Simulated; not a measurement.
# SiO2: deformation potentials from strained cells

Aim: how do the band edges of SiO2 move and split under small strains? The cell was relaxed beforehand at this level; its volume lies 2.4 % under that of the starting entry.

Main program and level: unnamed code; DFT PBEsol, scalar-relativistic, plane waves, PAW; PAW set soft_1.

## (1) The starting structure

The structure is tetragonal, space group P4_2/mnm (No. 136). The conventional cell has a = 4.195 Å, b = 4.195 Å, c = 2.678 Å, α = 90.00°, β = 90.00°, γ = 90.00°. Nearest to Si lie 6 O at 1.77 to 1.82 Å. Nearest to O lie 3 Si at 1.77 to 1.82 Å. Farther neighbours and most contacts between anions are not listed.

Coordinates:

```cif
data_structure
_symmetry_space_group_name_H-M 'P4_2/mnm'
_symmetry_Int_Tables_number 136
_cell_length_a 4.1946
_cell_length_b 4.1946
_cell_length_c 2.6781
_cell_angle_alpha 90.000
_cell_angle_beta 90.000
_cell_angle_gamma 90.000
_cell_volume 47.12
loop_
_atom_site_label
_atom_site_type_symbol
_atom_site_symmetry_multiplicity
_atom_site_Wyckoff_symbol
_atom_site_fract_x
_atom_site_fract_y
_atom_site_fract_z
_atom_site_occupancy
Si1 Si 2 a 0.50000 0.50000 0.50000 1
O1 O 4 f 0.69394 0.69394 0.00000 1
```

## (2) Tighter thresholds

The runs that follow take small differences, which need a base closer to rest than an ordinary relaxation gives.

The input, input.yaml:

```yaml
crystal:
  lattice:
    - [4.1945643031, 0.0, 0.0]
    - [0.0, 4.1945643031, 0.0]
    - [0.0, 0.0, 2.678054198]
  atoms:
    - { symbol: Si, position: [0.5, 0.5, 0.5] }
    - { symbol: Si, position: [0.0, 0.0, 0.0] }
    - { symbol: O, position: [0.6939370984, 0.6939370984, 0.0] }
    - { symbol: O, position: [0.1939370984, 0.8060629016, 0.5] }
    - { symbol: O, position: [0.3060629016, 0.3060629016, 0.0] }
    - { symbol: O, position: [0.8060629016, 0.1939370984, 0.5] }
kpoints:
  mp_grid: { grid: [6, 6, 8] }
hamiltonian:
  xc: pbesol
  pseudopotentials: { kind: paw, paw: { folder: soft_1 }, xc_functional: pbe }
scf:
  occupations: { method: fixed }
output:
  forces: true
  stress: true
  eigenvalues: true
  write_density: true
  write_potential: true
  elf: true
  volumetric_format: npy
basis:
  ecutwfc: 600.0
relax:
  adjacent_minimum: "off"
  f_tol: 0.001
  max_steps: 60
  cell: { stress_tol: 0.01 }
```

Command:

```console
> dft run input.yaml --threads 4 --pin off --max-ram 16384MiB --backend cpu --events-out ev --progress --plain --runs-dir out
```

Numbers of over 12 decimals in the logs are rounded to 6 here.

Output:

```text
Engine: dft, aarch64-unknown-linux-gnu
Pseudopotentials: kind: paw
Pseudopotential: Si, paw, valence charge 4, recommended cutoff 420 eV (normal), soft_1/Si.paw
Pseudopotential: O, paw, valence charge 6, recommended cutoff 420 eV (normal), soft_1/O.paw
Functional definition: PBEsol
  exchange = pbesol_x
  correlation = pbesol_c
Crystal: 6 atoms, lattice volume = 47.119 Å³
[...]
cell:  # Å, volume = 47.1187 Å³
    - [4.1945643031, 0.0, 0.0]
    - [0.0, 4.1945643031, 0.0]
    - [0.0, 0.0, 2.678054198]
  atoms:
    - { symbol: Si, position: [0.5, 0.5, 0.500000] }
    - { symbol: Si, position: [0.0, 0.0, 0.0] }
    - { symbol: O, position: [0.6939370984, 0.6939370984, 0.0] }
    - { symbol: O, position: [0.193937, 0.806063, 0.500000] }
    - { symbol: O, position: [0.3060629016, 0.3060629016, 0.0] }
    - { symbol: O, position: [0.806063, 0.193937, 0.500000] }
[key lines of the parts left out:]
SCF converged after 4 iterations
Free energy (F): -3492.861633 eV
Fermi energy:    10.275492 eV
P = ⅓ Tr σ = -0.0015 GPa (-0.015 kbar)
```

Wall time 3.4 s (4 threads of Arm Neoverse V1, shared host); peak memory 0.4 GiB.

Little changed from the start: no atom moved by 0.005 Å and no cell edge by 0.1 %.

A gap read on the k-mesh alone can miss the band edges.

Numbers from this step:

```
free energy                         : -3492.8616 eV
pressure                            : -0.001528 GPa
energy per atom                     : -582.1436 eV
volume per atom                     : 7.853 Å³/atom
VBM k                               : 0, 0, 0
CBM k                               : 0, 0, 0
gap on the ground-state mesh        : 5.364 eV
direct gap on the ground-state mesh : 5.364 eV
```

## (3) Effective masses

The curvature is taken from levels at small steps around each extremum, in 13 directions and at two step lengths.

input.yaml, the sections that differ from step 2:

```yaml
scf:
  occupations: { method: gaussian, width: 0.01 }
  n_extra_bands: 12
output:
  eigenvalues: true
  eigenstates:
    kpoints:
      - [0.0, 0.0, 0.0]
      - [0.005340685, 0.0, 0.0]
      - [0.0, 0.005340685, 0.0]
      - [0.0, 0.0, 0.003409805]
      - [0.003776435, 0.003776435, 0.0]
      - [0.003776435, -0.003776435, 0.0]
      - [0.003776435, 0.0, 0.002411096]
      - [0.003776435, 0.0, -0.002411096]
      [... 98 more points cut here ...]
checkpoint:
  read: start.run
  write: ck
  compress: false
  write_wavefunctions: false
  write_every: 100000
# crystal, kpoints, hamiltonian, basis: as in step 2
# relax: removed
```

Output:

```text
Warning: checkpoint.read: basis.xc_grid differs: saved 2, current 1 (points along each axis for each point of the dense box; where the key is left out runs that use forces, runs that use the stress, dielectric runs by a finite field, finite-displacement phonons, runs of phonons.displacement_patterns under a GGA or a meta-GGA, phonons by method: dfpt, dielectric runs by the response, runs on support functions, runs on [...]
[...]
--- Band table (eV; the first three rows and the last of 50) ---
  k-point 0: bands = [... 12 lower, 7.7570, 9.3934, 9.3934, 10.2755, 15.6399, 16.7790, 18.5398, 18.5398, ... 8 higher]
  k-point 1: bands = [... 12 lower, 7.0363, 9.2428, 9.2428, 10.0859, 16.3780, 17.8672, 19.4270, 19.4270, ... 8 higher]
  k-point 2: bands = [... 12 lower, 5.8715, 8.7658, 8.7658, 9.4833, 17.5514, 19.9139, 20.1924, 21.2929, ... 8 higher]
  k-point 49: bands = [... 12 lower, 8.5126, 8.5126, 8.7293, 8.7293, 17.2534, 17.2534, 21.0234, 21.0234, ... 8 higher]
[key lines of the parts left out:]
SCF converged after 6 iterations
Free energy (F): -3492.861634 eV
Fermi energy:    12.957695 eV
```

Run time: 3.5 s. Hardware: 4 threads; peak memory 0.38 GiB.

Numbers from this step:

```
gap                             : 5.364 eV
least direct gap at the extrema : 5.364 eV
```

Principal masses from central differences at 0.008 and 0.03 1/Å; none where several bands meet, where no mass tensor could be fitted or where the gap at the point is too small for a parabola. Band extrema:

```tsv
band	point	k1	k2	k3	valleys in the zone	degeneracy	E - E_VBM (eV)	direct gap there (eV)	m1 (m_e)	m2 (m_e)	m3 (m_e)	DOS mass of one valley (m_e)	conductivity mass (m_e)	non-parabolicity (1/eV)
conduction	Γ	0	0	0	1	1	5.364	5.364	0.373	0.473	0.473	0.437	0.434	-
valence	Γ	0	0	0	1	1	0	5.364	1.06	1.06	1.77	1.26	1.23	-
```

The refined gap is 5.364 eV, within a few meV of the value on the ground-state mesh.

## (4) Strained cell: uniform, +0.5 %

Uniform scaling of the cell gives the volume potentials and the stiffness against it.

The cell differs from the one that the last finished run ended in (a 4.195 → 4.216 Å, b 4.195 → 4.216 Å, c 2.678 → 2.691 Å).

The input, input.yaml:

```yaml
crystal:
  lattice:
    - [4.2155371246, 0.0, 0.0]
    - [0.0, 4.2155371246, 0.0]
    - [0.0, 0.0, 2.691444469]
  atoms:
    - { symbol: Si, position: [0.5, 0.5, 0.5] }
    - { symbol: Si, position: [0.0, 0.0, 0.0] }
    - { symbol: O, position: [0.6939370984, 0.6939370984, 0.0] }
    - { symbol: O, position: [0.1939370984, 0.8060629016, 0.5] }
    - { symbol: O, position: [0.3060629016, 0.3060629016, 0.0] }
    - { symbol: O, position: [0.8060629016, 0.1939370984, 0.5] }
kpoints:
  mp_grid: { grid: [4, 4, 6] }
hamiltonian:
  xc: pbesol
  pseudopotentials: { kind: paw, paw: { folder: soft_1 }, xc_functional: pbe }
scf:
  occupations: { method: gaussian, width: 0.01 }
  n_extra_bands: 8
output:
  forces: true
  stress: true
  eigenvalues: true
  eigenstates: { kpoints: [[0.0, 0.0, 0.0], [0.0, 0.0, 0.0]] }
  write_potential: true
  volumetric_format: npy
basis:
  ecutwfc: 600.0
relax:
  adjacent_minimum: "off"
  f_tol: 0.002
  max_steps: 30
```

Output:

```text
[...]
--- Relaxed structure (4 steps of the walk, 4 accepted, 0 SCFs on fresh bases) ---
  F+E_penalty+E_count = -3492.85142049 eV   max|allowed force component| = 1.945e-4 eV/Å
  atoms:
    - { symbol: Si, position: [0.5, 0.5, 0.500000] }
    - { symbol: Si, position: [0, 0, 0] }
    - { symbol: O, position: [0.693398, 0.693398, 0] }
    - { symbol: O, position: [0.193398, 0.806602, 0.500000] }
    - { symbol: O, position: [0.306602, 0.306602, 0] }
    - { symbol: O, position: [0.806602, 0.193398, 0.500000] }
[key lines of the parts left out:]
SCF converged after 6 iterations
Free energy (F): -3492.851420 eV
Fermi energy:    12.593127 eV
P = ⅓ Tr σ = -4.3379 GPa (-43.379 kbar)
```

The job ended after 3.4 s (4 threads; peak memory 0.37 GiB).

No atom moved by 0.005 Å in the relaxation.

From the run's Fermi level; bands 1 to 16 are filled. Levels at the listed points:

```tsv
k1	k2	k3	band 14 (eV)	band 15 (eV)	band 16 (eV)	band 17 (eV)	band 18 (eV)	band 19 (eV)
0	0	0	-3.427	-3.427	-2.562	2.562	3.869	5.592
0	0	0	-3.427	-3.427	-2.562	2.562	3.869	5.592
```

The pressure is -4.34 GPa.

## (5) Strained cell: uniform, -0.5 %

The same strain reversed: the difference of the two runs gives the linear term.

The cell differs from the one that the last finished run ended in (a 4.216 → 4.174 Å, b 4.216 → 4.174 Å, c 2.691 → 2.665 Å).

input.yaml, as its differences from that of step 4:

```diff
@@ -2,5 +2,5 @@
   lattice:
-    - [4.2155371246, 0.0, 0.0]
-    - [0.0, 4.2155371246, 0.0]
-    - [0.0, 0.0, 2.691444469]
+    - [4.1735914816, 0.0, 0.0]
+    - [0.0, 4.1735914816, 0.0]
+    - [0.0, 0.0, 2.664663927]
   atoms:
```

Output:

```text
[...]
Crystal: 6 atoms, lattice volume = 46.415 Å³
Basis set: ecut = 600 eV, 1551 PW (Γ), exchange–correlation on 72×72×48 points (8 copies of the dense FFT grid, shifted against one another)
Bands: 24, of which v1, the nominal top of the filled ones, is band 16 counted from 1 (15 counted from 0)
Symmetry: 16 space group operations
[...]
--- Relaxed structure (4 steps of the walk, 4 accepted, 0 SCFs on fresh bases) ---
  F+E_penalty+E_count = -3492.85108784 eV   max|allowed force component| = 2.515e-4 eV/Å
  atoms:
    - { symbol: Si, position: [0.5, 0.5, 0.5] }
    - { symbol: Si, position: [0, 0, 0.0] }
    - { symbol: O, position: [0.694454, 0.694454, 0.0] }
    - { symbol: O, position: [0.194454, 0.805546, 0.5] }
    - { symbol: O, position: [0.305546, 0.305546, 0.0] }
    - { symbol: O, position: [0.805546, 0.194454, 0.5] }
[key lines of the parts left out:]
SCF converged after 2 iterations
Free energy (F): -3492.851088 eV
Fermi energy:    13.329708 eV
P = ⅓ Tr σ = 4.6539 GPa (46.539 kbar)
```

Run time: 2.9 s. Hardware: 4 threads; peak memory 0.36 GiB; 10 s of CPU time.

No atom moved by 0.005 Å in the relaxation.

From the run's Fermi level; bands 1 to 16 are filled. Levels at the listed points:

```tsv
k1	k2	k3	band 14 (eV)	band 15 (eV)	band 16 (eV)	band 17 (eV)	band 18 (eV)	band 19 (eV)
0	0	0	-3.704	-3.704	-2.806	2.806	3.767	5.571
0	0	0	-3.704	-3.704	-2.806	2.806	3.767	5.571
```

The pressure is 4.65 GPa.

## (6) Strained cell: along x, +0.5 %

A stretch along x gives the potentials and stresses for that axis.

The cell differs from the one that the last finished run ended in (a 4.174 → 4.216 Å, b 4.174 → 4.195 Å, c 2.665 → 2.678 Å).

input.yaml, as its differences from that of step 5:

```diff
@@ -2,5 +2,5 @@
   lattice:
-    - [4.1735914816, 0.0, 0.0]
-    - [0.0, 4.1735914816, 0.0]
-    - [0.0, 0.0, 2.664663927]
+    - [4.2155371246, 0.0, 0.0]
+    - [0.0, 4.1945643031, 0.0]
+    - [0.0, 0.0, 2.678054198]
   atoms:
```

Output:

```text
[...]
Crystal: 6 atoms, lattice volume = 47.354 Å³
Basis set: ecut = 600 eV, 1559 PW (Γ), exchange–correlation on 72×72×48 points (8 copies of the dense FFT grid, shifted against one another)
Bands: 24, of which v1, the nominal top of the filled ones, is band 16 counted from 1 (15 counted from 0)
Symmetry: 8 space group operations
[...]
--- Relaxed structure (3 steps of the walk, 3 accepted, 0 SCFs on fresh bases) ---
  F+E_penalty+E_count = -3492.85962990 eV   max|allowed force component| = 1.539e-4 eV/Å
  atoms:
    - { symbol: Si, position: [0.500000, 0.5, 0.500000] }
    - { symbol: Si, position: [0, 0, 0] }
    - { symbol: O, position: [0.692693, 0.694665, 0] }
    - { symbol: O, position: [0.192693, 0.805335, 0.500000] }
    - { symbol: O, position: [0.307307, 0.305335, 0] }
    - { symbol: O, position: [0.807307, 0.194665, 0.500000] }
[key lines of the parts left out:]
SCF converged after 4 iterations
Free energy (F): -3492.859630 eV
Fermi energy:    12.836417 eV
P = ⅓ Tr σ = -1.3209 GPa (-13.209 kbar)
```

Run time: 3.5 s. Hardware: 4 threads; peak memory 0.38 GiB.

Relaxation path:

```tsv
step	energy less that of the first step (eV)	largest force component (eV/Å)
1	0.0000	0.0464
2	-0.0002	0.0320
3	-0.0003	0.0002
```

The run keeps the 8 symmetry operations that it works with, so distortions that break them were not tested.

The relaxed structure:

```xyz
6
Lattice="4.2155 0.0000 0.0000 0.0000 4.1946 0.0000 0.0000 0.0000 2.6781" Properties=species:S:1:pos:R:3 pbc="T T T"
Si    2.1078    2.0973    1.3390
Si    0.0000    0.0000    0.0000
O     2.9201    2.9138    0.0000
O     0.8123    3.3780    1.3390
O     1.2955    1.2807    0.0000
O     3.4032    0.8165    1.3390
```

From the run's Fermi level; bands 1 to 16 are filled. Levels at the listed points:

```tsv
k1	k2	k3	band 14 (eV)	band 15 (eV)	band 16 (eV)	band 17 (eV)	band 18 (eV)	band 19 (eV)
0	0	0	-3.542	-3.509	-2.648	2.648	3.869	5.59
0	0	0	-3.542	-3.509	-2.648	2.648	3.869	5.59
```

From the first step to the last the energy fell by 0.000 eV, and the largest move was 0.006 Å (O3 and 3 other atoms alike).

## (7) Strained cell: along x, -0.5 %

The same strain reversed: the difference of the two runs gives the linear term.

The cell differs from the one that the last finished run ended in (a 4.216 → 4.174 Å).

input.yaml, as its differences from that of step 6:

```diff
@@ -2,3 +2,3 @@
   lattice:
-    - [4.2155371246, 0.0, 0.0]
+    - [4.1735914816, 0.0, 0.0]
     - [0.0, 4.1945643031, 0.0]
```

Output:

```text
[...]
Crystal: 6 atoms, lattice volume = 46.883 Å³
Basis set: ecut = 600 eV, 1551 PW (Γ), exchange–correlation on 72×72×48 points (8 copies of the dense FFT grid, shifted against one another)
Bands: 24, of which v1, the nominal top of the filled ones, is band 16 counted from 1 (15 counted from 0)
Symmetry: 8 space group operations
[...]
--- Relaxed structure (4 steps of the walk, 4 accepted, 0 SCFs on fresh bases) ---
  F+E_penalty+E_count = -3492.85962958 eV   max|allowed force component| = 1.907e-4 eV/Å
  atoms:
    - { symbol: Si, position: [0.5, 0.5, 0.500000] }
    - { symbol: Si, position: [0, 0, 0] }
    - { symbol: O, position: [0.695234, 0.693142, 0] }
    - { symbol: O, position: [0.195234, 0.806858, 0.500000] }
    - { symbol: O, position: [0.304766, 0.306858, 0] }
    - { symbol: O, position: [0.804766, 0.193142, 0.500000] }
[key lines of the parts left out:]
SCF converged after 2 iterations
Free energy (F): -3492.859630 eV
Fermi energy:    13.079000 eV
P = ⅓ Tr σ = 1.3562 GPa (13.562 kbar)
```

Wall time 4.1 s (4 threads); peak memory 0.38 GiB; 15 s of CPU time.

The steps of the relaxation:

```tsv
step	energy less that of the first step (eV)	largest force component (eV/Å)
1	0.0000	0.0455
2	-0.0002	0.0315
3	-0.0003	0.0002
4	-0.0003	0.0002
```

The run keeps the 8 symmetry operations that it works with, so distortions that break them were not tested.

Final coordinates:

```xyz
6
Lattice="4.1736 0.0000 0.0000 0.0000 4.1946 0.0000 0.0000 0.0000 2.6781" Properties=species:S:1:pos:R:3 pbc="T T T"
Si    2.0868    2.0973    1.3390
Si    0.0000    0.0000    0.0000
O     2.9016    2.9074    0.0000
O     0.8148    3.3844    1.3390
O     1.2720    1.2871    0.0000
O     3.3588    0.8101    1.3390
```

From the run's Fermi level; bands 1 to 16 are filled. Levels at the listed points:

```tsv
k1	k2	k3	band 14 (eV)	band 15 (eV)	band 16 (eV)	band 17 (eV)	band 18 (eV)	band 19 (eV)
0	0	0	-3.619	-3.585	-2.717	2.717	3.774	5.522
0	0	0	-3.619	-3.585	-2.717	2.717	3.774	5.522
```

From the first step to the last the energy fell by 0.000 eV, and the largest move was 0.006 Å (O6 and 3 other atoms alike).

(Part 1 of 2 ends here.)

[Launcher and loader lines and one remark on files are left out of these logs.]

[Logs are printed without paths, hosts, clocks, repeated set-up lines and the standing remarks that a program may print on its own settings, such as how far it seeks lower states.]

[Hosts, paths, dates, database ids (printed as entryN), source tags and the programs' standing remarks are cut or masked in the printed files.]
